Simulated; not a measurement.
# Irreducible k-points of a 4×4×4 mesh for tetragonal SrTiO₃

A hybrid-functional run on SrTiO₃ is expensive, and at a fixed mesh its cost is nearly proportional to the number of k-points that symmetry leaves distinct. I want that number by hand for the Γ-centred 4×4×4 mesh, to check that the program has recognised the symmetry of the crystal.

The space group I4/mcm belongs to the low-temperature tetragonal phase, in which the oxygen octahedra are rotated about the $c$ axis. The 10-atom cell is the primitive cell of a body-centred lattice, so its edges do not lie along the tetragonal axes. This matters when I count fixed points.

## Which points share their energies

For every point operation $R$ of the crystal,

$$E_n(R\mathbf k)=E_n(\mathbf k),$$

and in a non-magnetic crystal time reversal gives

$$E_n(-\mathbf k)=E_n(\mathbf k).$$

The group $G$ acting on $\mathbf k$ is therefore the point group with inversion added. This crystal already has an inversion centre, so time reversal enlarges nothing and $|G|=|P|$. The glide planes and screw axes count like plain mirrors and rotations, because a fractional translation changes the phase of a Bloch state but not its $\mathbf k$.

| quantity | symbol | value | unit | origin |
| --- | --- | --- | --- | --- |
| divisions along reciprocal vector 1 | $n_1$ | 4 | – | setting of the run |
| divisions along reciprocal vector 2 | $n_2$ | 4 | – | setting of the run |
| divisions along reciprocal vector 3 | $n_3$ | 4 | – | setting of the run |
| order of the point group | $∣P∣$ | 16 | – | from the space group |
| order of the group acting on k (point group with k → −k added) | $∣G∣$ | 16 | – | from the space group |
| mesh points with k ≡ −k | $F(I)$ | 8 | – | 2 for each even division and 1 for each odd one, multiplied |

## The rough division

The mesh holds

$$N=n_1n_2n_3=4\times4\times4=64$$

points. If each had a full set of $|G|$ distinct images, the number of inequivalent points would be

$$\frac{N}{|G|}=\frac{64}{16}=4.00 .$$

No point can have more than $|G|$ images, so this is a lower bound. It must be too low, since Γ, for one, has no image but itself.

## Counting exactly

Points on axes and mirror planes have fewer images, and so do points on zone faces that an operation moves by a whole reciprocal-lattice vector. To include them all, I count the pairs $(R,\mathbf k)$ with $R\mathbf k\equiv\mathbf k$. A point with $s$ distinct images is left in place by $|G|/s$ operations, so the $s$ points of one set contribute $|G|$ pairs together. Dividing all pairs by $|G|$ gives the number of sets, which is Burnside's lemma:

$$N_{irr}=\frac{1}{|G|}\sum_R F(R),$$

where $F(R)$ is the number of mesh points that $R$ leaves in place. The lemma requires that $G$ map the mesh onto itself. It does here, because a Γ-centred mesh with equal divisions is the reciprocal lattice shrunk by a factor of 4.

For the fixed points I take the primitive vectors

$$\mathbf a_1=\tfrac12(-a,a,c),\quad \mathbf a_2=\tfrac12(a,-a,c),\quad \mathbf a_3=\tfrac12(a,a,-c)$$

and label each mesh point by integers $m_i$, defined modulo 4, through $\mathbf k\cdot\mathbf a_i=2\pi m_i/4$. A point stays in place if $\mathbf k\cdot(R\mathbf a_i)$ and $\mathbf k\cdot\mathbf a_i$ agree modulo $2\pi$ for all three vectors. One example of each kind, with all congruences modulo 4:

- **Mirror $z\to-z$:** $\mathbf a_1\to-\mathbf a_2$ and $\mathbf a_3\to\mathbf a_1+\mathbf a_2+\mathbf a_3$, so $m_1\equiv-m_2$. Two indices stay free.
- **Inversion:** $2m_i\equiv0$, so each index is 0 or 2.
- **Twofold rotation about $c$:** $m_1\equiv m_2$ and $2(m_1+m_3)\equiv0$. One index is free, and another has two choices.
- **Fourfold rotation:** $m_1\equiv m_2\equiv-m_3$. One index is free.
- **Fourfold rotoinversion:** $m_1\equiv m_2\equiv m_3$. One index is free.

The other mirrors and twofold axes give different conditions but the same counts.

operations of G on this mesh, gathered by kind and by the number of mesh points that each leaves in place (from the rotation matrices in the basis of the cell: F counts the solutions of (Rᵀ − 1)k = integer vector on the mesh):

| kind of operation | number of operations | fixed points F of each | product |
| --- | --- | --- | --- |
| identity | 1 | 64 | 64 |
| mirror | 5 | 16 | 80 |
| inversion | 1 | 8 | 8 |
| twofold rotation | 5 | 8 | 40 |
| fourfold rotation | 2 | 4 | 8 |
| fourfold rotoinversion | 2 | 4 | 8 |

Adding the last column gives

$$\sum_R F(R)=64+80+8+40+8+8=208,$$

and hence

$$N_{irr}=\frac{208}{16}=13 .$$

The mesh has 13 inequivalent k-points.

## What the symmetry saves

Against the full mesh the saving is

$$\frac{N}{N_{irr}}=\frac{64}{13}=4.92,$$

which is a share

$$\eta=\frac{4.92}{16}=0.31$$

of the ideal factor $|G|$.

With time reversal alone, the group has two members, the identity and $\mathbf k\to-\mathbf k$. The same lemma then gives

$$N_{TR}=\frac{N+F(I)}{2}=\frac{64+8}{2}=36 .$$

This is the count I would face if a displaced atom removed every point operation.

| step | symbol | value | unit |
| --- | --- | --- | --- |
| points in the mesh | $N$ | 64 | – |
| rough estimate | $N/∣G∣$ | 4.00 | – |
| sum of the products | $\sum_R F(R)$ | 208 | – |
| irreducible k-points | $N_{irr}$ | 13 | – |
| saving against the full mesh | $N/N_{irr}$ | 4.92 | – |
| share of the ideal saving that is reached | $\eta$ | 0.31 | – |
| count with time reversal alone | $N_{TR}$ | 36 | – |

## Against the program

| quantity | by hand | reference | unit | hand value less reference |
| --- | --- | --- | --- | --- |
| irreducible k-points, against the number that the program reduced the mesh to | 13 | 13 (a) | – | 0 |
| rough estimate, against the same number | 4.00 | 13 (a) | – | −9.00 (−69 %) |

(a) Full calculation: unnamed code, DFT, HSE06, plane waves, PAW; PAW set soft_1.

The exact count agrees with the number to which the program reduced the mesh. Both are countings from the structure and the mesh, so the choice of HSE06 plays no part in the agreement. What it does check is the symmetry the program found. The cell in the run was compressed equally in all directions, which keeps the point group. A strain that made $x$ and $y$ unequal would have separated, for example, the mesh points $(\pi/a,0,0)$ and $(0,\pi/a,0)$. The program would then have kept more than 13 points.

The rough division falls short by 9 points, or 69 %, and the table of fixed points shows why. The mirrors contribute $80/16=5$ of the missing points, more than the identity contributes to the whole count. The twofold rotations come next. On so coarse a mesh, special positions are the rule, and $N/|G|$ is useful only as a bound.

## The input that matters

The exact count has no rounding error to pass on; it can be wrong only if the group or the mesh is wrong. The group is the delicate input, because a small distortion can change it abruptly. The count responds less than inversely to $|G|$: going from 16 operations to 2 raises it from 13 to 36, a factor of about 2.8 instead of 8. If magnetic order or a magnetic field also removed the equivalence of $\mathbf k$ and $-\mathbf k$, the count could rise to the full 64.

For a mesh of $n$ divisions each way, the identity fixes $n^3$ points and each of the five mirrors fixes $n^2$, since two indices stay free. The remaining operations fix at most of the order of $n$ points, so for dense meshes

$$N_{irr}\approx\frac{n^3+5n^2}{|G|}.$$

The relative excess over the rough division thus fades only as $5/n$, and the saving approaches $|G|$ slowly. The cost of a hybrid run rises faster than $N_{irr}$ when the mesh is refined, because the exchange term at each irreducible point sums over the full mesh.

The run (SCF and bands, HSE06, SrTiO3, 10 atoms, k-mesh 4×4×4, cutoff 420 eV) took 29 s on 1 × NVIDIA H100 80GB HBM3 (shared by up to 6 runs) with 2 threads of AMD EPYC 7R13 (Zen 3), shared host.

[Starting structures of one or more of these runs were taken from the Crystallography Open Database.]
